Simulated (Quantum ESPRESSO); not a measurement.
# AgBr under biaxial strain, [001] free, part 2 of 3

How do the gap, the valleys and the masses of AgBr change in a film strained to its substrate, grown along [001]? The cell was relaxed beforehand at this level; its volume lies 8.7 % under that of the starting entry.

Quantum ESPRESSO 7.5; DFT LDA, scalar-relativistic, plane waves, GBRV ultrasoft pseudopotentials.

So far, gap (eV): step 4 (band edges, strain +0 %) 0.374; step 6 (strain -0.005) 0.344; step 8 (strain 0.005) 0.340.

The database entry behind the starting cell differs from later determinations by our own check (about 0.6 % short of the room-temperature cell), so it need not match the best structure at ambient conditions.

### Step 9. Cell, strain -1 %

The cell differs from the one that the last finished run ended in (c 3.957 → 3.898 Å, α 59.8 → 60.3°, β 59.8 → 60.3°, γ 60.3 → 59.4°; other edges change by under 0.2 %).

The input, scf.in:

```
&control
   calculation = 'scf'
   prefix = 'x'
   outdir = './tmp'
   pseudo_dir = './pseudo'
   tprnfor = .true.
   tstress = .true.
/
&system
   ibrav = 0
   nat = 2
   ntyp = 2
   ecutwfc = 40.0
   ecutrho = 240.0
   occupations = 'smearing'
   smearing = 'gaussian'
   degauss = 0.001
/
&electrons
   conv_thr = 1.0d-10
   mixing_beta = 0.7
   electron_maxstep = 100
/
ATOMIC_SPECIES
 Ag    107.8682  Ag.upf
 Br     79.9040  Br.upf
CELL_PARAMETERS angstrom
     0.000000000    2.756139205    2.809605971
     2.756139205    0.000000000    2.809605971
     2.756139205    2.756139205    0.000000000
ATOMIC_POSITIONS crystal
 Ag     0.000000000   0.000000000   0.000000000
 Br     0.500000000   0.500000000   0.500000000
K_POINTS automatic
 8 8 8 0 0 0
```

The run is started by

```console
OMP_NUM_THREADS=1 mpirun -n 4 pw.x -nk 4 -in scf.in > scf.out
```

The log of the run:

```text
[banner, memory and clock lines left out]
Program PWSCF v.7.5

     Message from routine setup:
     using ibrav=0 with symmetry is DISCOURAGED, use correct ibrav instead

     G-vector sticks info

     bravais-lattice index     =            0
     lattice parameter (alat)  =       7.4375  a.u.
     unit-cell volume          =     288.0543 (a.u.)^3
     number of atoms/cell      =            2
     number of atomic types    =            2
[...]
Total force =     0.000000     Total SCF correction =     0.000000

     Computing stress (Cartesian axis) and pressure

          total   stress  (Ry/bohr**3)                   (kbar)     P=        7.71
   0.00007867  -0.00000000  -0.00000000           11.57       -0.00       -0.00
   0.00000000   0.00007867  -0.00000000            0.00       11.57       -0.00
  -0.00000000   0.00000000  -0.00000015           -0.00        0.00       -0.02

     XML data file, charge density, pseudopotentials, collected wavefunctions
[key lines of the parts left out:]
!    total energy              =    -342.30013794 Ry
the Fermi energy is     9.8967 ev
convergence has been achieved in   9 iterations
```

Run time: 4.9 s. Hardware: 4 MPI ranks of Intel Xeon Platinum 8559C (Emerald Rapids), shared host; peak memory 0.14 GiB.

With a free strain of +0.92 %, built into this cell, the stress on the free axis is gone.

### Step 10. Band edges, strain -1 %

The input, bands.in:

```
&control
  verbosity = 'high'
   calculation = 'bands'
   prefix = 'x'
   outdir = './tmp'
   pseudo_dir = './pseudo'
/
&system
  nbnd = 21
   ibrav = 0
   nat = 2
   ntyp = 2
   ecutwfc = 40.0
   ecutrho = 240.0
   occupations = 'smearing'
   smearing = 'gaussian'
   degauss = 0.001
/
&electrons
  diago_full_acc = .true.
  diago_thr_init = 1.0d-9
   conv_thr = 1.0d-10
   mixing_beta = 0.7
   electron_maxstep = 100
/
ATOMIC_SPECIES
 Ag    107.8682  Ag.upf
 Br     79.9040  Br.upf
CELL_PARAMETERS angstrom
     0.000000000    2.756139205    2.809605971
     2.756139205    0.000000000    2.809605971
     2.756139205    2.756139205    0.000000000
ATOMIC_POSITIONS crystal
 Ag     0.000000000   0.000000000   0.000000000
 Br     0.500000000   0.500000000   0.500000000
K_POINTS crystal
 106
   0.000000000  0.000000000  0.000000000 1
   0.000000000  0.003509225  0.003509225 1
   0.003509225  0.000000000  0.003509225 1
   0.003577301  0.003577301  0.000000000 1
   0.002481397  0.002481397  0.004962794 1
  -0.002481397  0.002481397  0.000000000 1
   0.002529534  0.005010931  0.002481397 1
  -0.002529534 -0.000048137  0.002481397 1
      [... 98 more points cut here ...]
```

The run is started by

```console
OMP_NUM_THREADS=1 mpirun -n 4 pw.x -nk 4 -in bands.in > bands.out
```

The log of the run:

```text
[banner, memory and clock lines left out]
Program PWSCF v.7.5

     Atomic positions and unit cell read from directory:
     ./tmp/x.save/

     Message from routine setup:
     using ibrav=0 with symmetry is DISCOURAGED, use correct ibrav instead

     G-vector sticks info

     bravais-lattice index     =            0
     lattice parameter (alat)  =       7.4375  a.u.
     unit-cell volume          =     288.0543 (a.u.)^3
     number of atoms/cell      =            2
     number of atomic types    =            2
     number of electrons       =        26.00
[...]
19.5616  20.4384  21.3751  21.8682  21.8793

          k =-0.0000 0.0050 0.0000 (  1243 PWs)   bands (ev):

[...]
19.5616  20.4384  21.3751  21.8682  21.8793

          k =-0.0000-0.0000 0.0050 (  1243 PWs)   bands (ev):

[...]
19.5620  20.4380  21.3646  21.8792  21.8792

     [... levels at further points cut ...]
          k = 0.3859-0.3859 0.3213 (  1217 PWs)   bands (ev):

   -80.6914 -44.2849 -44.2831 -44.2786  -5.5354   3.4544   4.7478   4.8038
     6.7603   6.7630   7.1622   9.5648   9.7299  13.0014  15.7382  16.2591
    16.9407  21.9791  22.9508  23.1101  24.4990

     XML data file, pseudopotentials, collected wavefunctions
```

Wall time 4.5 s (4 MPI ranks); peak memory 0.14 GiB.

Principal masses from central differences at 0.008 and 0.03 1/Å; none where several bands meet, where no mass tensor could be fitted or where the gap at the point is too small for a parabola; 0.04 and 0.08 1/Å away from Γ, extrapolated to zero step, since the plane-wave count jumps with k. Band extrema:

| band | point | k1 | k2 | k3 | valleys in the zone | degeneracy | E - E_VBM (eV) | direct gap there (eV) | m1 (m_e) | m2 (m_e) | m3 (m_e) | DOS mass of one valley (m_e) | conductivity mass (m_e) | non-parabolicity (1/eV) |
| --- | --- | --- | --- | --- | --- | --- | --- | --- | --- | --- | --- | --- | --- | --- |
| conduction | Γ | 0 | 0 | 0 | 1 | 1 | 0.3123 | 2.654 | 0.172 | 0.172 | 0.18 | 0.174 | 0.174 | - |
| valence | (0,0.5,0) | 0 | 0.5 | 0 | 4 | 1 | 0 | 3.12 | 0.226 | 0.401 | 5.92 | 0.812 | 0.423 | - |

The gap is 0.312 eV, -62 meV against the first member of the series.

### Step 11. Cell, strain +1 %

The cell differs from the one that the last finished run ended in (c 3.898 → 3.977 Å, α 60.3 → 59.7°, β 60.3 → 59.7°, γ 59.4 → 60.6°; other edges change by under 0.2 %).

Edit scf.in of step 9 so:

```diff
@@ -27,5 +27,5 @@
 CELL_PARAMETERS angstrom
-     0.000000000    2.756139205    2.809605971
-     2.756139205    0.000000000    2.809605971
-     2.756139205    2.756139205    0.000000000
+     0.000000000    2.811818785    2.758352019
+     2.811818785    0.000000000    2.758352019
+     2.811818785    2.811818785    0.000000000
 ATOMIC_POSITIONS crystal
```

The run is started by

```console
OMP_NUM_THREADS=1 mpirun -n 4 pw.x -nk 4 -in scf.in > scf.out
```

The log of the run:

```text
[banner, memory and clock lines left out]
Program PWSCF v.7.5

     Message from routine setup:
     using ibrav=0 with symmetry is DISCOURAGED, use correct ibrav instead

     G-vector sticks info

     bravais-lattice index     =            0
     lattice parameter (alat)  =       7.4434  a.u.
     unit-cell volume          =     294.3411 (a.u.)^3
     number of atoms/cell      =            2
     number of atomic types    =            2
[...]
Total force =     0.000000     Total SCF correction =     0.000000

     Computing stress (Cartesian axis) and pressure

          total   stress  (Ry/bohr**3)                   (kbar)     P=       -6.72
  -0.00006827  -0.00000000  -0.00000000          -10.04       -0.00       -0.00
  -0.00000000  -0.00006827  -0.00000000           -0.00      -10.04       -0.00
   0.00000000   0.00000000  -0.00000044            0.00        0.00       -0.06

     XML data file, charge density, pseudopotentials, collected wavefunctions
[key lines of the parts left out:]
!    total energy              =    -342.30048073 Ry
the Fermi energy is     9.4623 ev
convergence has been achieved in  10 iterations
```

The job ended after 5.3 s (4 MPI ranks; peak memory 0.14 GiB).

With a free strain of -0.92 %, built into this cell, the stress on the free axis is gone.

### Step 12. Band edges, strain +1 %

The input, bands.in:

```
&control
  verbosity = 'high'
   calculation = 'bands'
   prefix = 'x'
   outdir = './tmp'
   pseudo_dir = './pseudo'
/
&system
  nbnd = 21
   ibrav = 0
   nat = 2
   ntyp = 2
   ecutwfc = 40.0
   ecutrho = 240.0
   occupations = 'smearing'
   smearing = 'gaussian'
   degauss = 0.001
/
&electrons
  diago_full_acc = .true.
  diago_thr_init = 1.0d-9
   conv_thr = 1.0d-10
   mixing_beta = 0.7
   electron_maxstep = 100
/
ATOMIC_SPECIES
 Ag    107.8682  Ag.upf
 Br     79.9040  Br.upf
CELL_PARAMETERS angstrom
     0.000000000    2.811818785    2.758352019
     2.811818785    0.000000000    2.758352019
     2.811818785    2.811818785    0.000000000
ATOMIC_POSITIONS crystal
 Ag     0.000000000   0.000000000   0.000000000
 Br     0.500000000   0.500000000   0.500000000
K_POINTS crystal
 106
   0.000000000  0.000000000  0.000000000 1
   0.000000000  0.003580119  0.003580119 1
   0.003580119  0.000000000  0.003580119 1
   0.003512043  0.003512043  0.000000000 1
   0.002531526  0.002531526  0.005063053 1
  -0.002531526  0.002531526  0.000000000 1
   0.002483389  0.005014916  0.002531526 1
  -0.002483389  0.000048137  0.002531526 1
      [... 98 more points cut here ...]
```

The run is started by

```console
OMP_NUM_THREADS=1 mpirun -n 4 pw.x -nk 4 -in bands.in > bands.out
```

The log of the run:

```text
[banner, memory and clock lines left out]
Program PWSCF v.7.5

     Atomic positions and unit cell read from directory:
     ./tmp/x.save/

     Message from routine setup:
     using ibrav=0 with symmetry is DISCOURAGED, use correct ibrav instead

     G-vector sticks info

     bravais-lattice index     =            0
     lattice parameter (alat)  =       7.4434  a.u.
     unit-cell volume          =     294.3411 (a.u.)^3
     number of atoms/cell      =            2
     number of atomic types    =            2
     number of electrons       =        26.00
[...]
19.1796  20.0897  21.0333  21.0436  21.5509

          k = 0.0000 0.0050-0.0000 (  1243 PWs)   bands (ev):

[...]
19.1796  20.0897  21.0333  21.0436  21.5509

          k =-0.0000-0.0000 0.0050 (  1243 PWs)   bands (ev):

[...]
19.1772  20.0900  21.0436  21.0436  21.5400

     [... levels at further points cut ...]
          k = 0.3792-0.3792 0.3280 (  1247 PWs)   bands (ev):

   -81.0043 -44.5977 -44.5921 -44.5912  -5.8150   3.2492   4.4966   4.5692
     6.4450   6.4589   6.8390   9.1948   9.2969  12.6624  15.4635  15.6984
    16.5165  21.4712  22.5737  22.6935  24.0224

     XML data file, pseudopotentials, collected wavefunctions
```

Run time: 4.5 s. Hardware: 4 MPI ranks; peak memory 0.14 GiB; 17 s of CPU time.

Principal masses from central differences at 0.008 and 0.03 1/Å; none where several bands meet, where no mass tensor could be fitted or where the gap at the point is too small for a parabola; 0.04 and 0.08 1/Å away from Γ, extrapolated to zero step, since the plane-wave count jumps with k. Band extrema:

| band | point | k1 | k2 | k3 | valleys in the zone | degeneracy | E - E_VBM (eV) | direct gap there (eV) | m1 (m_e) | m2 (m_e) | m3 (m_e) | DOS mass of one valley (m_e) | conductivity mass (m_e) | non-parabolicity (1/eV) |
| --- | --- | --- | --- | --- | --- | --- | --- | --- | --- | --- | --- | --- | --- | --- |
| conduction | Γ | 0 | 0 | 0 | 1 | 1 | 0.3099 | 2.586 | 0.169 | 0.177 | 0.177 | 0.174 | 0.174 | - |
| valence | (0,0.5,0) | 0 | 0.5 | 0 | 4 | 1 | 0 | 3.192 | 0.223 | 0.721 | 1.1 | 0.561 | 0.442 | - |

The gap is 0.310 eV, -64 meV against the first member of the series.

### Step 13. Cell, strain -1.5 %

The cell differs from the one that the last finished run ended in (c 3.977 → 3.878 Å, α 59.7 → 60.5°, β 59.7 → 60.5°, γ 60.6 → 59.0°; other edges change by under 0.2 %).

Edit scf.in of step 11 so:

```diff
@@ -27,5 +27,5 @@
 CELL_PARAMETERS angstrom
-     0.000000000    2.811818785    2.758352019
-     2.811818785    0.000000000    2.758352019
-     2.811818785    2.811818785    0.000000000
+     0.000000000    2.742219310    2.823190591
+     2.742219310    0.000000000    2.823190591
+     2.742219310    2.742219310    0.000000000
 ATOMIC_POSITIONS crystal
```

The run is started by

```console
OMP_NUM_THREADS=1 mpirun -n 4 pw.x -nk 4 -in scf.in > scf.out
```

The log of the run:

```text
[banner, memory and clock lines left out]
Program PWSCF v.7.5

     Message from routine setup:
     using ibrav=0 with symmetry is DISCOURAGED, use correct ibrav instead

     G-vector sticks info

     bravais-lattice index     =            0
     lattice parameter (alat)  =       7.4375  a.u.
     unit-cell volume          =     286.5307 (a.u.)^3
     number of atoms/cell      =            2
     number of atomic types    =            2
[...]
Total force =     0.000000     Total SCF correction =     0.000000

     Computing stress (Cartesian axis) and pressure

          total   stress  (Ry/bohr**3)                   (kbar)     P=       12.20
   0.00012436   0.00000000  -0.00000000           18.29        0.00       -0.00
   0.00000000   0.00012436  -0.00000000            0.00       18.29       -0.00
  -0.00000000  -0.00000000   0.00000015           -0.00       -0.00        0.02

     XML data file, charge density, pseudopotentials, collected wavefunctions
[key lines of the parts left out:]
!    total energy              =    -342.29976966 Ry
the Fermi energy is    10.0562 ev
convergence has been achieved in   9 iterations
```

Elapsed: 5 s, on 4 MPI ranks; peak memory 0.14 GiB.

With a free strain of +1.41 %, built into this cell, the stress on the free axis is gone.

### Step 14. Band edges, strain -1.5 %

The input, bands.in:

```
&control
  verbosity = 'high'
   calculation = 'bands'
   prefix = 'x'
   outdir = './tmp'
   pseudo_dir = './pseudo'
/
&system
  nbnd = 21
   ibrav = 0
   nat = 2
   ntyp = 2
   ecutwfc = 40.0
   ecutrho = 240.0
   occupations = 'smearing'
   smearing = 'gaussian'
   degauss = 0.001
/
&electrons
  diago_full_acc = .true.
  diago_thr_init = 1.0d-9
   conv_thr = 1.0d-10
   mixing_beta = 0.7
   electron_maxstep = 100
/
ATOMIC_SPECIES
 Ag    107.8682  Ag.upf
 Br     79.9040  Br.upf
CELL_PARAMETERS angstrom
     0.000000000    2.742219310    2.823190591
     2.742219310    0.000000000    2.823190591
     2.742219310    2.742219310    0.000000000
ATOMIC_POSITIONS crystal
 Ag     0.000000000   0.000000000   0.000000000
 Br     0.500000000   0.500000000   0.500000000
K_POINTS crystal
 106
   0.000000000  0.000000000  0.000000000 1
   0.000000000  0.003491502  0.003491502 1
   0.003491502  0.000000000  0.003491502 1
   0.003594598  0.003594598  0.000000000 1
   0.002468865  0.002468865  0.004937730 1
  -0.002468865  0.002468865  0.000000000 1
   0.002541765  0.005010629  0.002468865 1
  -0.002541765 -0.000072900  0.002468865 1
      [... 98 more points cut here ...]
```

The run is started by

```console
OMP_NUM_THREADS=1 mpirun -n 4 pw.x -nk 4 -in bands.in > bands.out
```

The log of the run:

```text
[banner, memory and clock lines left out]
Program PWSCF v.7.5

     Atomic positions and unit cell read from directory:
     ./tmp/x.save/

     Message from routine setup:
     using ibrav=0 with symmetry is DISCOURAGED, use correct ibrav instead

     G-vector sticks info

     bravais-lattice index     =            0
     lattice parameter (alat)  =       7.4375  a.u.
     unit-cell volume          =     286.5307 (a.u.)^3
     number of atoms/cell      =            2
     number of atomic types    =            2
     number of electrons       =        26.00
[...]
19.6732  20.5287  21.3340  22.0842  22.0957

          k = 0.0000 0.0050-0.0000 (  1243 PWs)   bands (ev):

[...]
19.6732  20.5287  21.3340  22.0842  22.0957

          k =-0.0000-0.0000 0.0050 (  1243 PWs)   bands (ev):

[...]
19.6738  20.5281  21.3234  22.0957  22.0957

     [... levels at further points cut ...]
          k = 0.3877-0.3877 0.3196 (  1217 PWs)   bands (ev):

   -80.6158 -44.2107 -44.2088 -44.2018  -5.4672   3.4987   4.7877   4.8786
     6.8370   6.8370   7.2429   9.6279   9.8675  13.0838  15.8039  16.4028
    17.0621  22.1023  23.0164  23.2401  24.6291

     XML data file, pseudopotentials, collected wavefunctions
```

Run time: 4.5 s. Hardware: 4 MPI ranks; peak memory 0.14 GiB; 17 s of CPU time.

Principal masses from central differences at 0.008 and 0.03 1/Å; none where several bands meet, where no mass tensor could be fitted or where the gap at the point is too small for a parabola; 0.04 and 0.08 1/Å away from Γ, extrapolated to zero step, since the plane-wave count jumps with k. Band extrema:

| band | point | k1 | k2 | k3 | valleys in the zone | degeneracy | E - E_VBM (eV) | direct gap there (eV) | m1 (m_e) | m2 (m_e) | m3 (m_e) | DOS mass of one valley (m_e) | conductivity mass (m_e) | non-parabolicity (1/eV) |
| --- | --- | --- | --- | --- | --- | --- | --- | --- | --- | --- | --- | --- | --- | --- |
| conduction | Γ | 0 | 0 | 0 | 1 | 1 | 0.2808 | 2.659 | 0.171 | 0.171 | 0.183 | 0.175 | 0.175 | - |
| valence | (0,0.5,0) | 0 | 0.5 | 0 | 4 | 1 | 0 | 3.063 | 0.221 | 0.395 | 6.41 | 0.824 | 0.416 | - |

The gap is 0.281 eV, -94 meV against the first member of the series.

### Step 15. Cell, strain +1.5 %

The cell differs from the one that the last finished run ended in (c 3.878 → 3.996 Å, α 60.5 → 59.5°, β 60.5 → 59.5°, γ 59.0 → 60.9°; other edges change by under 0.2 %).

Edit scf.in of step 13 so:

```diff
@@ -27,5 +27,5 @@
 CELL_PARAMETERS angstrom
-     0.000000000    2.742219310    2.823190591
-     2.742219310    0.000000000    2.823190591
-     2.742219310    2.742219310    0.000000000
+     0.000000000    2.825738680    2.746502447
+     2.825738680    0.000000000    2.746502447
+     2.825738680    2.825738680    0.000000000
 ATOMIC_POSITIONS crystal
```

The run is started by

```console
OMP_NUM_THREADS=1 mpirun -n 4 pw.x -nk 4 -in scf.in > scf.out
```

The log of the run:

```text
[banner, memory and clock lines left out]
Program PWSCF v.7.5

     Message from routine setup:
     using ibrav=0 with symmetry is DISCOURAGED, use correct ibrav instead

     G-vector sticks info

     bravais-lattice index     =            0
     lattice parameter (alat)  =       7.4466  a.u.
     unit-cell volume          =     295.9856 (a.u.)^3
     number of atoms/cell      =            2
     number of atomic types    =            2
[...]
Total force =     0.000000     Total SCF correction =     0.000000

     Computing stress (Cartesian axis) and pressure

          total   stress  (Ry/bohr**3)                   (kbar)     P=       -9.57
  -0.00009737   0.00000000  -0.00000000          -14.32        0.00       -0.00
  -0.00000000  -0.00009737  -0.00000000           -0.00      -14.32       -0.00
  -0.00000000  -0.00000000  -0.00000047           -0.00       -0.00       -0.07

     XML data file, charge density, pseudopotentials, collected wavefunctions
[key lines of the parts left out:]
!    total energy              =    -342.30031991 Ry
the Fermi energy is     9.5022 ev
convergence has been achieved in   9 iterations
```

Run time: 4.9 s. Hardware: 4 MPI ranks; peak memory 0.14 GiB.

With a free strain of -1.35 %, built into this cell, the stress on the free axis is gone.

[end of part 2 of 3]

[Launcher and loader lines and one remark on files are left out of these logs.]

[Logs are printed without paths, hosts, clocks, repeated set-up lines and the standing remarks that a program may print on its own settings, such as how far it seeks lower states.]

[Hosts, paths, dates, database ids (printed as entryN), source tags and the programs' standing remarks are cut or masked in the printed files.]
